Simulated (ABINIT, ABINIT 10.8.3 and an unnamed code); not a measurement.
**LiNbO3 (R3c): one GW calculation in two programs**

Aim: repeat a many-body step on LiNbO3 (R3c) in a second program.

Main program and level: ABINIT 10.8.3 and the unnamed code; PBE and many-body steps on it, plane waves.

## 1. Starting point

Symmetry: R3c, No. 161, trigonal system. The conventional cell has a = 5.152 Å, b = 5.152 Å, c = 13.869 Å, α = 90.00°, β = 90.00°, γ = 120.00°. Nearest to Li lie 6 O at 2.07 to 2.24 Å. Nb has 6 O at 1.88 to 2.13 Å nearest. O has 2 Nb at 1.88 to 2.13 Å and 2 Li at 2.07 to 2.24 Å nearest. Farther neighbours and most contacts between anions are not listed.

The cell and positions come from the Crystallography Open Database and are kept as given unless a step says otherwise.

## 2. Empty states on the mesh, 4×4×4 mesh, 574 bands

This step: ABINIT 10.8.3; DFT, PBE, plane waves, norm-conserving pseudopotentials.

The sums over transitions need many empty states on a uniform mesh; this step solves for them.

run.abi

```
acell 3*1.0 Angstrom
rprim 
  2.575800000019 1.487138823389 4.623000000000
  -2.575800000018 1.487138823389 4.623000000000
  0.000000000000 -2.974277646779 4.623000000000
ntypat 3
znucl 3 41 8
natom 10
typat 1 1 2 2 3 3 3 3 3 3
xred 
  0.281500000000 0.281500000000 0.281500000000
  0.781500000000 0.781500000000 0.781500000000
  0.000055000000 0.000055000000 0.000055000000
  0.500055000000 0.500055000000 0.500055000000
  0.112310000000 0.358360000000 0.719590000000
  0.719590000000 0.112310000000 0.358360000000
  0.358360000000 0.719590000000 0.112310000000
  0.219590000000 0.858360000000 0.612310000000
  0.858360000000 0.612310000000 0.219590000000
  0.612310000000 0.219590000000 0.858360000000
pp_dirpath "pseudos"
pseudos "Li.upf, Nb.upf, O.upf"
ecut 37
ngkpt 4 4 4
nshiftk 1
shiftk 0 0 0
kptopt 1
chksymbreak 0
iscf -2
irdden 1
istwfk *1
nband 574
nbdbuf 52
tolwfr 1e-09
nstep 60
prtvol 0
indata_prefix "in"
outdata_prefix "out"
tmpdata_prefix "tmp"
```

Command:

```console
$ OMP_NUM_THREADS=1 mpirun -n 16 abinit run.abi > log
```

Numbers of over 12 decimals in the logs are rounded to 6 here.

Output:

```text
.Version 10.8.3 of ABINIT. v10.8.2 released Aug 2026.

 Symmetries : space group R3 c (#161); Bravais hR (rhombohedral)
[... echo of the input left out ...]
== DATASET  1 ==================================================================
-   mpi_nproc: 16, omp_nthreads: 1 (-1 if OMP is not activated)
-    --> not optimal distribution: autoparal keyword recommended in input file <--

--- !DatasetInfo
iteration_state: {dtset: 1, }
dimensions: {natom: 10, nkpt: 13, mband: 574, nsppol: 1, nspinor: 1, nspden: 1, mpw: 7739, }
cutoff_energies: {ecut:  37.0, pawecutdg:  -1.0, }
[...]
5.95151    5.95152    5.95778    5.95837    5.95838    5.96983    5.96983    5.98198
   6.00577    6.00579    6.01795    6.02168    6.03419    6.04720    6.04738    6.06893
   6.06917    6.07003    6.08447    6.11077    6.13308    6.15288
 prteigrs : prtvol=0 or 1, do not print more k-points.

== END DATASET(S) ==============================================================
================================================================================

 -outvars: echo values of variables after computation  --------
            nband         574
             nkpt          13
          spgroup         161
 [... the other variables as echoed above ...]

 Calculation completed.
```

The job ended after 7.6 min (16 MPI ranks of Arm Neoverse V2, shared host; peak memory 2.5 GiB).

This step gave:

| Quantity | Value |
| --- | --- |
| gap | 3.616 eV |
| k of the valence top | 0, 0, 0 |
| k of the conduction bottom | 0.5, 0.25, 0 |
| least direct gap | 3.618 eV |
| k points computed | 13 |
| lowest point of the top converged band, above the valence top | 149.6852 eV |

On this mesh the gap is 3.616 eV.

The density comes from a self-consistent run that is not shown.

## 3. Screening, 4×4×4 mesh, 233 bands, screening to 141.5 eV

The RPA dielectric matrix is built and inverted for each q.

This step: RPA screening on PBE, plane waves, norm-conserving pseudopotentials.

run.abi, as its differences from that of step 2:

```diff
@@ -28,10 +28,11 @@
 chksymbreak 0
-iscf -2
-irdden 1
 istwfk *1
-nband 574
-nbdbuf 52
-tolwfr 1e-09
-nstep 60
-prtvol 0
+occopt 1
+irdwfk 1
+optdriver 3
+nband 233
+ecuteps 5.2
+inclvkb 2
+awtr 1
+symchi 1
 indata_prefix "in"
```

Output:

```text
.Version 10.8.3 of ABINIT. v10.8.2 released Aug 2026.

 Symmetries : space group R3 c (#161); Bravais hR (rhombohedral)
[... echo of the input left out ...]
== DATASET  1 ==================================================================
-   mpi_nproc: 16, omp_nthreads: 1 (-1 if OMP is not activated)

--- !DatasetInfo
iteration_state: {dtset: 1, }
dimensions: {natom: 10, nkpt: 13, mband: 233, nsppol: 1, nspinor: 1, nspden: 1, mpw: 7739, }
cutoff_energies: {ecut:  37.0, pawecutdg:  -1.0, }
electrons: {nelect:   6.80000000E+01, charge:   0.00000000E+00, occopt:   1.00000000E+00, tsmear:   1.00000000E-02, }

 SCREENING: Calculation of the susceptibility and dielectric matrices

 Based on a program developped by R.W. Godby, V. Olevano, G. Onida, and L. Reining.
 Incorporated in ABINIT by V. Olevano, G.-M. Rignanese, and M. Torrent.
.Using double precision arithmetic ; gwpc =  8

[... cell and pseudopotentials left out ...]
--------------------------------------------------------------------------------

 ==== K-mesh for the wavefunctions ====
 Number of points in the irreducible wedge :    13
[... list of points left out ...]
 Together with  6 symmetry operations and time-reversal symmetry
 yields    64 points in the full Brillouin Zone.

 ==== Q-mesh for the screening function ====
 Number of points in the irreducible wedge :    13
[... list of points left out ...]
 Together with  6 symmetry operations and time-reversal symmetry
 yields    64 points in the full Brillouin Zone.

 setmesh: FFT mesh size selected  =    40x   40x   40
          total number of points  =        64000

 vcoul_init : cutoff-mode = AUXILIARY_FUNCTION
 q-points for optical limit:   1
     1)      0.000010    0.000020    0.000030

- screening: taking advantage of time-reversal symmetry
- Maximum band index for partially occupied states nbvw = 34
- Remaining bands to be divided among processors   nbcw = 199
- Number of bands treated by each node ~12

 Number of electrons calculated from density =   68.0000; Expected =   68.0000
 average of density, n =  0.094836
 r_s =    1.3603
 omega_plasma =   29.7059 [eV]

 calculating chi0 at frequencies [eV] :
  1    0.000000E+00    0.000000E+00
  2    0.000000E+00    2.970588E+01

--------------------------------------------------------------------------------
  q-point number  1        q = ( 0.000000, 0.000000, 0.000000) [r.l.u.]
--------------------------------------------------------------------------------
[... chi0 elements left out ...]
 For q-point:  0.000010 0.000020 0.000030
  dielectric constant =   5.0180
  dielectric constant without local fields =   5.6246

  Average fulfillment of the sum rule on Im[epsilon] for q-point    1 :     70.46  [%]
[... wings left out ...]
  q-point number  2        q = ( 0.250000, 0.000000, 0.000000) [r.l.u.]
--------------------------------------------------------------------------------
[... chi0 elements left out ...]
  Average fulfillment of the sum rule on Im[epsilon] for q-point    2 :     78.30  [%]

 [... 11 further q-points ...]
```

Run time: 6.6 min. Hardware: 16 MPI ranks; peak memory 13 GiB.

This step gave:

- ε∞ with local fields, on this mesh, along the program's q direction: 5.018
- the same without local fields: 5.625
- plasma frequency: 29.71 eV
- plane waves in the screening matrix: 405

Local fields lower ε∞ by 11 %.

## 4. ABINIT, norm-conserving, Godby-Needs plasmon pole

The self-energy is evaluated for the states that the input lists, and the levels follow from it, in one-shot runs by the linearised quasiparticle equation.

This step: G0W0 on PBE, plane waves, norm-conserving pseudopotentials.

run.abi, as its differences from that of step 3:

```diff
@@ -31,8 +31,17 @@
 irdwfk 1
-optdriver 3
+optdriver 4
 nband 233
+gwcalctyp 0
+ecutsigx 37
+symsigma 1
+nkptgw 2
+kptgw 
+  0.0000000000 0.0000000000 0.0000000000
+  0.5000000000 0.2500000000 0.0000000000
+bdgw 
+  33 36
+  33 36
 ecuteps 5.2
-inclvkb 2
-awtr 1
-symchi 1
+irdscr 1
+ppmodel 1
 indata_prefix "in"
```

Output:

```text
.Version 10.8.3 of ABINIT. v10.8.2 released Aug 2026.

 Symmetries : space group R3 c (#161); Bravais hR (rhombohedral)
[... echo of the input left out ...]
== DATASET  1 ==================================================================
-   mpi_nproc: 16, omp_nthreads: 1 (-1 if OMP is not activated)

--- !DatasetInfo
iteration_state: {dtset: 1, }
dimensions: {natom: 10, nkpt: 13, mband: 233, nsppol: 1, nspinor: 1, nspden: 1, mpw: 7739, }
cutoff_energies: {ecut:  37.0, pawecutdg:  -1.0, }
electrons: {nelect:   6.80000000E+01, charge:   0.00000000E+00, occopt:   1.00000000E+00, tsmear:   1.00000000E-02, }

 SIGMA: Calculation of the GW corrections

 Based on a program developped by R.W. Godby, V. Olevano, G. Onida, and L. Reining.
 Incorporated in ABINIT by V. Olevano, G.-M. Rignanese, and M. Torrent.
.Using double precision arithmetic ; gwpc =  8

[... cell and pseudopotentials left out ...]
--------------------------------------------------------------------------------

 ==== K-mesh for the wavefunctions ====
 Number of points in the irreducible wedge :    13
[... list of points left out ...]
 Together with  6 symmetry operations and time-reversal symmetry
 yields    64 points in the full Brillouin Zone.

 ==== Q-mesh for screening function ====
 Number of points in the irreducible wedge :    13
[... list of points left out ...]
 Together with  6 symmetry operations and time-reversal symmetry
 yields    64 points in the full Brillouin Zone.

 vcoul_init : cutoff-mode = AUXILIARY_FUNCTION
 q-points for optical limit:   1
     1)      0.000010    0.000020    0.000030
 setmesh: FFT mesh size selected  =    60x   60x   60
          total number of points  =       216000

 Number of electrons calculated from density =   68.0000; Expected =   68.0000
 average of density, n =  0.094836
 r_s =    1.3603
 omega_plasma =   29.7059 [eV]

 === KS Band Gaps ===
  >>>> For spin  1
   Minimum direct gap =   3.6183 [eV], located at k-point      :   0.0000  0.0000  0.0000
   Fundamental gap    =   3.6160 [eV], Top of valence bands at :   0.0000  0.0000  0.0000
                                       Bottom of conduction at :   0.5000  0.2500  0.0000
 SIGMA fundamental parameters:
 PLASMON POLE MODEL  1
 number of plane-waves for SigmaX                 7739
 number of plane-waves for SigmaC and W            405
 number of plane-waves for wavefunctions          7739
 number of bands                                   233
 number of independent spin polarizations            1
 number of spinorial components                      1
 number of k-points in IBZ                          13
 number of q-points in IBZ                          13
 number of symmetry operations                       6
 number of k-points in BZ                           64
 number of q-points in BZ                           64
 number of frequencies for dSigma/dE                 9
 frequency step for dSigma/dE [eV]                0.25
 number of omega for Sigma on real axis              0
 max omega for Sigma on real axis  [eV]           0.00
 zcut for avoiding poles [eV]                     0.10

 EPSILON^-1 parameters (SCR file):
 dimension of the eps^-1 matrix on file            405
 dimension of the eps^-1 matrix used               405
 number of plane-waves for wavefunctions          7739
 number of bands                                   233
 number of q-points in IBZ                          13
 number of frequencies                               2
 number of real frequencies                          1
 number of imag frequencies                          1

 matrix elements of self-energy operator (all in [eV])

 Perturbative Calculation

--- !SelfEnergy_ee
iteration_state: {dtset: 1, }
kpoint     : [   0.000,    0.000,    0.000, ]
spin       : 1
KS_gap     :    3.618
QP_gap     :    5.093
Delta_QP_KS:    1.475
data: !SigmaeeData |
     Band     E0 <VxcDFT>   SigX SigC(E0)      Z dSigC/dE  Sig(E)    E-E0       E
       33   4.475 -19.865 -24.865   4.712   0.775  -0.291 -20.088  -0.223   4.253
       34   4.475 -19.865 -24.865   4.712   0.775  -0.291 -20.088  -0.223   4.253
       35   8.093 -17.114 -11.382  -4.189   0.811  -0.233 -15.862   1.253   9.346
       36   8.093 -17.114 -11.382  -4.189   0.811  -0.233 -15.862   1.253   9.346

--- !SelfEnergy_ee
iteration_state: {dtset: 1, }
kpoint     : [   0.500,    0.250,    0.000, ]
spin       : 1
KS_gap     :    3.727
QP_gap     :    5.225
Delta_QP_KS:    1.498
data: !SigmaeeData |
     Band     E0 <VxcDFT>   SigX SigC(E0)      Z dSigC/dE  Sig(E)    E-E0       E
       33   4.173 -19.692 -24.669   4.630   0.776  -0.289 -19.961  -0.269   3.904
       34   4.364 -19.756 -24.822   4.737   0.775  -0.290 -20.011  -0.255   4.109
       35   8.091 -17.056 -11.284  -4.242   0.812  -0.231 -15.813   1.243   9.334
       36   8.569 -17.473 -11.697  -4.163   0.807  -0.239 -16.171   1.302   9.870

== END DATASET(S) ==============================================================
================================================================================

 -outvars: echo values of variables after computation  --------
           etotal      0.0000000000E+00
            nband         233
             nkpt          13
          spgroup         161
 [... the other variables as echoed above ...]

 Calculation completed.
```

Run time: 44 s. Hardware: 16 MPI ranks; peak memory 7.1 GiB.

This step gave:

```yaml
g0w0_gap_on_the_points_computed: 5.081 eV
starting_gap_on_the_mesh: 3.616 eV
k_of_the_valence_top: 0, 0, 0
k_of_the_conduction_bottom: 0.5, 0.25, 0
z_at_the_valence_top: 0.775
z_at_the_conduction_bottom: 0.812
least_direct_g0w0_gap_on_the_computed_points: 5.093 eV
```

The gap on the mesh goes from 3.62 eV to 5.08 eV, a correction of +1.47 eV.

## 5. Screening, 4×4×4 mesh, 233 bands, screening to 141.5 eV

This step: RPA screening on PBE, plane waves, norm-conserving pseudopotentials.

run.abi, as its differences from that of step 4:

```diff
@@ -31,17 +31,14 @@
 irdwfk 1
-optdriver 4
+optdriver 3
 nband 233
-gwcalctyp 0
-ecutsigx 37
-symsigma 1
-nkptgw 2
-kptgw 
-  0.0000000000 0.0000000000 0.0000000000
-  0.5000000000 0.2500000000 0.0000000000
-bdgw 
-  33 36
-  33 36
 ecuteps 5.2
-irdscr 1
-ppmodel 1
+inclvkb 2
+awtr 1
+symchi 1
+gwcalctyp 2
+nfreqre 16
+freqremax 40 eV
+nfreqim 8
+spmeth 1
+nomegasf 120
 indata_prefix "in"
```

Output:

```text
.Version 10.8.3 of ABINIT. v10.8.2 released Aug 2026.

 Symmetries : space group R3 c (#161); Bravais hR (rhombohedral)
[... echo of the input left out ...]
== DATASET  1 ==================================================================
-   mpi_nproc: 16, omp_nthreads: 1 (-1 if OMP is not activated)

--- !DatasetInfo
iteration_state: {dtset: 1, }
dimensions: {natom: 10, nkpt: 13, mband: 233, nsppol: 1, nspinor: 1, nspden: 1, mpw: 7739, }
cutoff_energies: {ecut:  37.0, pawecutdg:  -1.0, }
electrons: {nelect:   6.80000000E+01, charge:   0.00000000E+00, occopt:   1.00000000E+00, tsmear:   1.00000000E-02, }

 SCREENING: Calculation of the susceptibility and dielectric matrices

 Based on a program developped by R.W. Godby, V. Olevano, G. Onida, and L. Reining.
 Incorporated in ABINIT by V. Olevano, G.-M. Rignanese, and M. Torrent.
.Using double precision arithmetic ; gwpc =  8

[... cell and pseudopotentials left out ...]
--------------------------------------------------------------------------------

 ==== K-mesh for the wavefunctions ====
 Number of points in the irreducible wedge :    13
[... list of points left out ...]
 Together with  6 symmetry operations and time-reversal symmetry
 yields    64 points in the full Brillouin Zone.

 ==== Q-mesh for the screening function ====
 Number of points in the irreducible wedge :    13
[... list of points left out ...]
 Together with  6 symmetry operations and time-reversal symmetry
 yields    64 points in the full Brillouin Zone.

 setmesh: FFT mesh size selected  =    40x   40x   40
          total number of points  =        64000

 vcoul_init : cutoff-mode = AUXILIARY_FUNCTION
 q-points for optical limit:   1
     1)      0.000010    0.000020    0.000030

- screening: taking advantage of time-reversal symmetry
- Maximum band index for partially occupied states nbvw = 34
- Remaining bands to be divided among processors   nbcw = 199
- Number of bands treated by each node ~12

 Number of electrons calculated from density =   68.0000; Expected =   68.0000
 average of density, n =  0.094836
 r_s =    1.3603
 omega_plasma =   29.7059 [eV]

 calculating chi0 at frequencies [eV] :
  1    0.000000E+00    0.000000E+00
  2    2.666667E+00    0.000000E+00
  3    5.333333E+00    0.000000E+00
[...]
23    0.000000E+00    7.565570E+01
 24    0.000000E+00    1.065240E+02

--------------------------------------------------------------------------------
  q-point number  1        q = ( 0.000000, 0.000000, 0.000000) [r.l.u.]
--------------------------------------------------------------------------------
[... chi0 elements left out ...]
  [... further frequencies ...]

 No. of calculated frequencies >  15, stop printing
 For q-point:  0.000010 0.000020 0.000030
  dielectric constant =   5.0655
  dielectric constant without local fields =   5.6834

  Average fulfillment of the sum rule on Im[epsilon] for q-point    1 :     70.46  [%]
[... wings left out ...]
  q-point number  2        q = ( 0.250000, 0.000000, 0.000000) [r.l.u.]
--------------------------------------------------------------------------------
[... chi0 elements left out ...]
  [... further frequencies ...]

 No. of calculated frequencies >  15, stop printing
  Average fulfillment of the sum rule on Im[epsilon] for q-point    2 :     78.30  [%]

 [... 11 further q-points ...]
```

It took 11 min on 16 MPI ranks; peak memory 16 GiB; 2.8 h of CPU time.

This step gave:

- ε∞ with local fields, on this mesh, along the program's q direction: 5.066
- the same without local fields: 5.683
- plasma frequency: 29.71 eV
- plane waves in the screening matrix: 405

(Continued in part 2 of 3.)

[Paths, hosts, dates, memory and timing lines, banners, echoed tables and standing remarks are left out of the program output.]

[Logs are printed without paths, hosts, clocks, repeated set-up lines and the standing remarks that a program may print on its own settings, such as how far it seeks lower states.]

[Runs of the session that timed out or met a known fault of the program may be left out.]

[Hosts, paths, dates, database ids (printed as entryN), source tags and the programs' standing remarks are cut or masked in the printed files.]

[G0W0 gaps are taken among the corrected bands and points alone; a level outside them can change the order at an edge.]

[Where the unnamed code stands beside ABINIT at settings called matched, ABINIT's density can come from a denser mesh and the files from another edition; pairs whose starting gaps differed by over 0.03 eV were left out, so agreement reads better than it is.]
